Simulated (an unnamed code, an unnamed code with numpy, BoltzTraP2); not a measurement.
# Strain and the band edges of NaC

What does a small strain do to the gap and valleys of NaC?

Method: DFT PBE, scalar-relativistic, plane waves, PAW, in the unnamed code.

This is a report of a sequence of runs, with most program output left out.

## Step 1: The structure

The structure is orthorhombic, space group Immm (No. 71). Conventional cell: a = 4.174 Å, b = 5.432 Å, c = 6.371 Å, α = 90.00°, β = 90.00°, γ = 90.00°. Nearest to Na lie 6 C at 2.60 to 2.72 Å. Nearest to C lie 1 C at 1.26 Å and 6 Na at 2.60 to 2.72 Å. Farther neighbours are not listed.

As a file:

```cif
data_structure
_symmetry_space_group_name_H-M 'Immm'
_symmetry_Int_Tables_number 71
_cell_length_a 4.1738
_cell_length_b 5.4321
_cell_length_c 6.3708
_cell_angle_alpha 90.000
_cell_angle_beta 90.000
_cell_angle_gamma 90.000
_cell_volume 144.44
loop_
_atom_site_label
_atom_site_type_symbol
_atom_site_symmetry_multiplicity
_atom_site_Wyckoff_symbol
_atom_site_fract_x
_atom_site_fract_y
_atom_site_fract_z
_atom_site_occupancy
Na1 Na 4 i 0.00000 0.00000 0.75532 1
C1 C 4 g 0.50000 0.11614 0.50000 1
```

## Step 2: Tight relaxation

The runs that follow take small differences, which need a base closer to rest than an ordinary relaxation gives.

Contents of input.yaml:

```yaml
crystal:
  lattice:
    - [-2.0869178691, 2.7160474092, 3.1854047785]
    - [2.0869178691, -2.7160474092, 3.1854047785]
    - [2.0869178691, 2.7160474092, -3.1854047785]
  atoms:
    - { symbol: Na, position: [0.7553244497, 0.7553244497, 0.0] }
    - { symbol: Na, position: [0.2446755503, 0.2446755503, 0.0] }
    - { symbol: C, position: [0.6161426925, 0.0, 0.6161426925] }
    - { symbol: C, position: [0.3838573075, 0.0, 0.3838573075] }
kpoints:
  mp_grid: { grid: [8, 8, 8] }
hamiltonian:
  xc: pbe
scf:
  occupations: { method: fixed }
output:
  forces: true
  stress: true
  eigenvalues: true
relax:
  adjacent_minimum: "off"
  f_tol: 0.001
  max_steps: 60
  cell: { stress_tol: 0.01 }
```

On the command line:

```
> dft run input.yaml --threads 2 --pin off --max-ram 5120MiB --backend cpu --events-out ev --progress --plain --runs-dir out
```

Elapsed: 10 s, on 2 threads of Arm Neoverse V2, shared host; peak memory 0.39 GiB; 20 s of CPU time.

Little changed from the start: no atom moved by 0.005 Å and no cell edge by 0.1 %.

This step gave:

* free energy: -3473.8327 eV
* pressure: -6.21e-4 GPa
* energy per atom: -868.4582 eV
* volume per atom: 18.05 Å³
* VBM k: 0.25, 0.25, 0.25
* CBM k: 0, 0, -0.5
* gap on the ground-state mesh: 3.502 eV
* direct gap on the ground-state mesh: 3.535 eV

## Step 3: Curvature at the band edges

The curvature is taken from levels at small steps around each extremum, in 13 directions and at two step lengths.

Contents of input.yaml:

```yaml
crystal:
  lattice:
    - [-2.0871819034, 2.7154634193, 3.1853333038]
    - [2.0871819034, -2.7154634193, 3.1853333038]
    - [2.0871819034, 2.7154634193, -3.1853333038]
  atoms:
    - { symbol: Na, position: [0.7551457226, 0.7551457226, 0.0] }
    - { symbol: Na, position: [0.2448542774, 0.2448542774, 0.0] }
    - { symbol: C, position: [0.6161670949, 0.0, 0.6161670949] }
    - { symbol: C, position: [0.3838329051, 0.0, 0.3838329051] }
kpoints:
  mp_grid: { grid: [8, 8, 8] }
hamiltonian:
  xc: pbe
scf:
  occupations: { method: gaussian, width: 0.01 }
  n_extra_bands: 10
output:
  eigenvalues: true
  eigenstates:
    kpoints:
      - [0.0, 0.0, -0.5]
      - [-0.002657483, 0.002657483, -0.497342517]
      - [0.003457435, -0.003457435, -0.496542565]
      - [0.004055692, 0.004055692, -0.504055692]
      - [0.000565652, -0.000565652, -0.4956761]
      - [-0.0043239, 0.0043239, -0.500565652]
      - [0.000988684, 0.004746931, -0.500988684]
      - [-0.004746931, -0.000988684, -0.495253069]
      [... 151 more points cut here ...]
checkpoint:
  read: start.run
  write: ck
  compress: false
  write_wavefunctions: false
  write_every: 100000
```

Wall time 5.6 s (2 threads); peak memory 0.38 GiB.

Numbers from this step:

```yaml
free_energy: -3473.8325 eV
energy_per_atom: -868.4581 eV
gap: 3.502 eV
least_direct_gap_at_the_extrema: 3.535 eV
```

Principal masses from central differences at 0.008 and 0.03 1/Å; none where several bands meet, where no mass tensor could be fitted or where the gap at the point is too small for a parabola. Band extrema:

```tsv
band	point	k1	k2	k3	valleys in the zone	degeneracy	E - E_VBM (eV)	direct gap there (eV)	m1 (m_e)	m2 (m_e)	m3 (m_e)	DOS mass of one valley (m_e)	conductivity mass (m_e)	non-parabolicity (1/eV)
conduction	T	0	0	-0.5	2	1	3.502	3.535	0.727	0.737	1.33	0.893	0.861	-
conduction	Γ	0	0	0	1	1	4.399	5.069	0.895	1.79	4.78	1.97	1.59	-
valence	W	0.25	0.25	0.25	2	1	0	3.808	0.89	5.12	12.6	3.86	2.15	-
```

The refined gap is 3.502 eV, within a few meV of the value on the ground-state mesh.

## Step 4: Strained cell: uniform, +0.5 %

Uniform scaling of the cell gives the volume potentials and the stiffness against it.

The cell differs from the one that the last finished run ended in (a 4.677 → 4.701 Å, b 4.677 → 4.701 Å, c 4.677 → 4.701 Å).

Contents of input.yaml:

```yaml
crystal:
  lattice:
    - [-2.0976178129, 2.7290407364, 3.2012599703]
    - [2.0976178129, -2.7290407364, 3.2012599703]
    - [2.0976178129, 2.7290407364, -3.2012599703]
  atoms:
    - { symbol: Na, position: [0.7551457226, 0.7551457226, 0.0] }
    - { symbol: Na, position: [0.2448542774, 0.2448542774, 0.0] }
    - { symbol: C, position: [0.6161670949, 0.0, 0.6161670949] }
    - { symbol: C, position: [0.3838329051, 0.0, 0.3838329051] }
kpoints:
  mp_grid: { grid: [6, 6, 6] }
hamiltonian:
  xc: pbe
scf:
  occupations: { method: gaussian, width: 0.01 }
  n_extra_bands: 7
output:
  forces: true
  stress: true
  eigenvalues: true
  eigenstates: { kpoints: [[0.5, 0.5, 0.0], [0.0, 0.0, 0.5], [0.25, 0.25, 0.25]] }
  write_potential: true
  volumetric_format: npy
relax:
  adjacent_minimum: "off"
  f_tol: 0.002
  max_steps: 30
```

The job ended after 5.5 s (2 threads; peak memory 0.35 GiB).

The steps of the relaxation:

```tsv
step	energy less that of the first step (eV)	largest force component (eV/Å)
1	0.0000	0.4215
2	-0.0012	0.0684
3	-0.0012	0.0005
4	-0.0012	0.0008
```

Forces are held to the 8 operations that the run works with; a distortion that breaks them can't arise in this run.

From the run's Fermi level; bands 1 to 13 are filled. Levels at the listed points:

```tsv
k1	k2	k3	band 11 (eV)	band 12 (eV)	band 13 (eV)	band 14 (eV)	band 15 (eV)	band 16 (eV)
0.5	0.5	0	-3.264	-2.819	-1.786	1.761	3.054	6.165
0	0	0.5	-3.264	-2.819	-1.786	1.761	3.054	6.165
0.25	0.25	0.25	-3.392	-2.894	-1.754	2.063	3.305	5.814
```

The pressure is -0.44 GPa.

## Step 5: Strained cell: uniform, -0.5 %

The opposite sign, so that central differences cancel the even orders.

The cell differs from the one that the last finished run ended in (a 4.701 → 4.654 Å, b 4.701 → 4.654 Å, c 4.701 → 4.654 Å).

Changes to input.yaml since step 4:

```diff
@@ -2,5 +2,5 @@
   lattice:
-    - [-2.0976178129, 2.7290407364, 3.2012599703]
-    - [2.0976178129, -2.7290407364, 3.2012599703]
-    - [2.0976178129, 2.7290407364, -3.2012599703]
+    - [-2.0767459939, 2.7018861022, 3.1694066372]
+    - [2.0767459939, -2.7018861022, 3.1694066372]
+    - [2.0767459939, 2.7018861022, -3.1694066372]
   atoms:
```

Run time: 5.5 s. Hardware: 2 threads; peak memory 0.35 GiB; 11 s of CPU time.

Relaxation path:

```tsv
step	energy less that of the first step (eV)	largest force component (eV/Å)
1	0.0000	0.4366
2	-0.0012	0.0663
3	-0.0012	0.0009
4	-0.0012	0.0006
```

The run keeps the 8 symmetry operations that it works with, so distortions that break them were not tested.

From the run's Fermi level; bands 1 to 13 are filled. Levels at the listed points:

```tsv
k1	k2	k3	band 11 (eV)	band 12 (eV)	band 13 (eV)	band 14 (eV)	band 15 (eV)	band 16 (eV)
0.5	0.5	0	-3.285	-2.833	-1.774	1.748	3.08	6.416
0	0	0.5	-3.285	-2.833	-1.774	1.748	3.08	6.416
0.25	0.25	0.25	-3.423	-2.912	-1.74	2.059	3.34	6.043
```

The pressure is 0.47 GPa.

The energy fell by 0.001 eV; the atoms end within 0.005 Å of the sites as typed.

## Step 6: Strained cell: along x, +0.5 %

A stretch along x gives the potentials and stresses for that axis.

The cell differs from the one that the last finished run ended in (a 4.654 → 4.682 Å, b 4.654 → 4.682 Å, c 4.654 → 4.682 Å, α 127.0 → 126.8°).

Changes to input.yaml since step 5:

```diff
@@ -2,5 +2,5 @@
   lattice:
-    - [-2.0767459939, 2.7018861022, 3.1694066372]
-    - [2.0767459939, -2.7018861022, 3.1694066372]
-    - [2.0767459939, 2.7018861022, -3.1694066372]
+    - [-2.0976178129, 2.7154634193, 3.1853333038]
+    - [2.0976178129, -2.7154634193, 3.1853333038]
+    - [2.0976178129, 2.7154634193, -3.1853333038]
   atoms:
```

Wall time 3 s (2 threads); peak memory 0.35 GiB; 5.8 s of CPU time.

No atom moved by 0.005 Å in the relaxation.

From the run's Fermi level; bands 1 to 13 are filled. Levels at the listed points:

```tsv
k1	k2	k3	band 11 (eV)	band 12 (eV)	band 13 (eV)	band 14 (eV)	band 15 (eV)	band 16 (eV)
0.5	0.5	0	-3.269	-2.823	-1.783	1.758	3.062	6.247
0	0	0.5	-3.269	-2.823	-1.783	1.758	3.062	6.247
0.25	0.25	0.25	-3.401	-2.9	-1.75	2.065	3.316	5.9
```

## Step 7: Strained cell: along x, -0.5 %

The same strain reversed: the difference of the two runs gives the linear term.

The cell differs from the one that the last finished run ended in (α 126.8 → 127.2°, γ 94.3 → 94.0°; other edges change by under 0.2 %).

Changes to input.yaml since step 6:

```diff
@@ -2,5 +2,5 @@
   lattice:
-    - [-2.0976178129, 2.7154634193, 3.1853333038]
-    - [2.0976178129, -2.7154634193, 3.1853333038]
-    - [2.0976178129, 2.7154634193, -3.1853333038]
+    - [-2.0767459939, 2.7154634193, 3.1853333038]
+    - [2.0767459939, -2.7154634193, 3.1853333038]
+    - [2.0767459939, 2.7154634193, -3.1853333038]
   atoms:
```

The job ended after 3.3 s (2 threads; peak memory 0.35 GiB).

Hardly anything moved in the relaxation; the energy changed by under 0.2 meV an atom.

From the run's Fermi level; bands 1 to 13 are filled. Levels at the listed points:

```tsv
k1	k2	k3	band 11 (eV)	band 12 (eV)	band 13 (eV)	band 14 (eV)	band 15 (eV)	band 16 (eV)
0.5	0.5	0	-3.28	-2.829	-1.777	1.752	3.071	6.333
0	0	0.5	-3.28	-2.829	-1.777	1.752	3.071	6.333
0.25	0.25	0.25	-3.414	-2.906	-1.744	2.057	3.329	5.957
```

## Step 8: Strained cell: along y, +0.5 %

A stretch along y gives the potentials and stresses for that axis.

The cell differs from the one that the last finished run ended in (a 4.673 → 4.685 Å, b 4.673 → 4.685 Å, c 4.673 → 4.685 Å, γ 94.0 → 94.3°).

Changes to input.yaml since step 7:

```diff
@@ -2,5 +2,5 @@
   lattice:
-    - [-2.0767459939, 2.7154634193, 3.1853333038]
-    - [2.0767459939, -2.7154634193, 3.1853333038]
-    - [2.0767459939, 2.7154634193, -3.1853333038]
+    - [-2.0871819034, 2.7290407364, 3.1853333038]
+    - [2.0871819034, -2.7290407364, 3.1853333038]
+    - [2.0871819034, 2.7290407364, -3.1853333038]
   atoms:
```

Wall time 6.8 s (2 threads); peak memory 0.35 GiB; 13 s of CPU time.

From the run's Fermi level; bands 1 to 13 are filled. Levels at the listed points:

```tsv
k1	k2	k3	band 11 (eV)	band 12 (eV)	band 13 (eV)	band 14 (eV)	band 15 (eV)	band 16 (eV)
0.5	0.5	0	-3.273	-2.821	-1.787	1.762	3.07	6.23
0	0	0.5	-3.273	-2.821	-1.787	1.762	3.07	6.23
0.25	0.25	0.25	-3.404	-2.898	-1.754	2.066	3.322	5.868
```

The relaxation ends 0.3 meV an atom lower, with a largest force component of 2.1e-4 eV/Å.

## Step 9: Strained cell: along y, -0.5 %

The cell differs from the one that the last finished run ended in (a 4.685 → 4.669 Å, b 4.685 → 4.669 Å, c 4.685 → 4.669 Å, β 108.7 → 109.3°, γ 94.3 → 94.0°).

Changes to input.yaml since step 8:

```diff
@@ -2,5 +2,5 @@
   lattice:
-    - [-2.0871819034, 2.7290407364, 3.1853333038]
-    - [2.0871819034, -2.7290407364, 3.1853333038]
-    - [2.0871819034, 2.7290407364, -3.1853333038]
+    - [-2.0871819034, 2.7018861022, 3.1853333038]
+    - [2.0871819034, -2.7018861022, 3.1853333038]
+    - [2.0871819034, 2.7018861022, -3.1853333038]
   atoms:
```

It took 5.6 s on 2 threads; peak memory 0.35 GiB.

From the run's Fermi level; bands 1 to 13 are filled. Levels at the listed points:

```tsv
k1	k2	k3	band 11 (eV)	band 12 (eV)	band 13 (eV)	band 14 (eV)	band 15 (eV)	band 16 (eV)
0.5	0.5	0	-3.276	-2.831	-1.772	1.747	3.064	6.349
0	0	0.5	-3.276	-2.831	-1.772	1.747	3.064	6.349
0.25	0.25	0.25	-3.41	-2.908	-1.74	2.055	3.324	5.987
```

The relaxation ends 0.3 meV an atom lower, with a largest force component of 9.8e-4 eV/Å.

## Step 10: Strained cell: along z, +0.5 %

A stretch along z gives the potentials and stresses for that axis.

The cell differs from the one that the last finished run ended in (a 4.669 → 4.688 Å, b 4.669 → 4.688 Å, c 4.669 → 4.688 Å, α 126.9 → 127.1°).

Changes to input.yaml since step 9:

```diff
@@ -2,5 +2,5 @@
   lattice:
-    - [-2.0871819034, 2.7018861022, 3.1853333038]
-    - [2.0871819034, -2.7018861022, 3.1853333038]
-    - [2.0871819034, 2.7018861022, -3.1853333038]
+    - [-2.0871819034, 2.7154634193, 3.2012599703]
+    - [2.0871819034, -2.7154634193, 3.2012599703]
+    - [2.0871819034, 2.7154634193, -3.2012599703]
   atoms:
```

The job ended after 4 s (2 threads; peak memory 0.35 GiB; 7.6 s of CPU time).

From the run's Fermi level; bands 1 to 13 are filled. Levels at the listed points:

```tsv
k1	k2	k3	band 11 (eV)	band 12 (eV)	band 13 (eV)	band 14 (eV)	band 15 (eV)	band 16 (eV)
0.5	0.5	0	-3.273	-2.828	-1.776	1.751	3.055	6.267
0	0	0.5	-3.273	-2.828	-1.776	1.751	3.055	6.267
0.25	0.25	0.25	-3.402	-2.902	-1.744	2.053	3.313	5.901
```

## Step 11: Strained cell: along z, -0.5 %

The cell differs from the one that the last finished run ended in (a 4.688 → 4.666 Å, b 4.688 → 4.666 Å, c 4.688 → 4.666 Å, α 127.1 → 126.9°, β 109.2 → 108.8°, γ 93.9 → 94.4°).

Changes to input.yaml since step 10:

```diff
@@ -2,5 +2,5 @@
   lattice:
-    - [-2.0871819034, 2.7154634193, 3.2012599703]
-    - [2.0871819034, -2.7154634193, 3.2012599703]
-    - [2.0871819034, 2.7154634193, -3.2012599703]
+    - [-2.0871819034, 2.7154634193, 3.1694066372]
+    - [2.0871819034, -2.7154634193, 3.1694066372]
+    - [2.0871819034, 2.7154634193, -3.1694066372]
   atoms:
```

Wall time 4.5 s (2 threads); peak memory 0.35 GiB.

From the run's Fermi level; bands 1 to 13 are filled. Levels at the listed points:

```tsv
k1	k2	k3	band 11 (eV)	band 12 (eV)	band 13 (eV)	band 14 (eV)	band 15 (eV)	band 16 (eV)
0.5	0.5	0	-3.276	-2.824	-1.784	1.758	3.078	6.312
0	0	0.5	-3.276	-2.824	-1.784	1.758	3.078	6.312
0.25	0.25	0.25	-3.413	-2.904	-1.75	2.069	3.333	5.955
```

## Step 12: Deformation potentials

Levels of different cells share no zero. Differences between bands need none; single edges are taken against the potential at the nuclei and a deep semicore band.

This step: DFT PBE, scalar-relativistic, plane waves, PAW (unnamed code with numpy post-processing).

This step gave:

```
modulus for uniform scaling (Voigt)     : 30.2 GPa
conduction volume potential             : 3.217 eV, from the deepest semicore band
valence volume potential                : 2.311 eV, from the deepest semicore band
longitudinal constants                  : 45.9, 80.9, 58.4 GPa, along x, y and z of the run's Cartesian frame, ions relaxed
effective acoustic potentials           : 3.36, 2.46 eV, electrons and holes, as the scattering model takes them: the volume part, with a shear part where a uniaxial potential or b and d were obtained; below cubic symmetry the r.m.s. over the strain directions that were run, each counted once
bulk modulus                            : 28.6 GPa
volume deformation potential of the gap : 0.905 eV, dE_gap/dlnV
pressure coefficient of the gap         : -25.7 meV/GPa
```

Central differences at +-0.005; hydro per unit volume strain; mean over a degenerate set; potential at the nuclei: smooth potential under a Gaussian of 0.2 Å, mean over atoms; neither reference gives absolute potentials. Deformation, by row:

```tsv
strain	band	point	kx (Å⁻¹)	ky (Å⁻¹)	kz (Å⁻¹)	dE/d(strain), from the electrostatic potential at the nuclei (eV)	the same from the deepest semicore band (eV)	lowest branch less the mean (eV)	highest branch less the mean (eV)
hydro	conduction	T	0.753	-0.578	0	2.399	3.217	-	-
hydro	valence	W	0.753	-0.578	-0.493	1.493	2.311	-	-
xx	conduction	T	0.753	-0.578	0	2.454	3.271	-	-
xx	valence	W	0.753	-0.578	-0.493	1.302	2.119	-	-
yy	conduction	T	0.753	-0.578	0	3.56	4.348	-	-
yy	valence	W	0.753	-0.578	-0.493	0.73	1.518	-	-
zz	conduction	T	0.753	-0.578	0	1.214	2.049	-	-
zz	valence	W	0.753	-0.578	-0.493	2.528	3.363	-	-
```

One per cent more volume, by uniform scaling, moves the gap of 3.50 eV by +9 meV.

## Step 13: Results

```yaml
modulus_for_uniform_scaling_voigt: 30.2 GPa
conduction_volume_potential: 3.217 eV, from the deepest semicore band
valence_volume_potential: 2.311 eV, from the deepest semicore band
longitudinal_constants: 45.9, 80.9, 58.4 GPa, along x, y and z of the run's Cartesian frame, ions relaxed
effective_acoustic_potentials: 3.36, 2.46 eV, electrons and holes, as the scattering model takes them: the volume part, with a shear part where a uniaxial potential or b and d were obtained; below cubic symmetry the r.m.s. over the strain directions that were run, each counted once
bulk_modulus: 28.6 GPa
volume_deformation_potential_of_the_gap: 0.905 eV, dE_gap/dlnV
pressure_coefficient_of_the_gap: -25.7 meV/GPa
```

In words: The gap changes by 0.91 eV per unit of uniform volume strain, and by -26 meV per GPa of hydrostatic pressure. Uniform shrinking of the cell narrows the gap. Pressure strains the axes unevenly, so the pressure coefficient follows from the strain along each axis and is not the volume potential over the bulk modulus. Differences between bands need no reference. Shifts of a single edge depend on the reference, and neither one used here is absolute. Below cubic symmetry pressure strains the axes unequally, so the pressure coefficient is built from the potentials along the axes and differs from −a/B.

[Launcher and loader lines and one remark on files are left out of these logs.]

[Logs are printed without paths, hosts, clocks, repeated set-up lines and the standing remarks that a program may print on its own settings, such as how far it seeks lower states.]

[Hosts, paths, dates, database ids (printed as entryN), source tags and the programs' standing remarks are cut or masked in the printed files.]
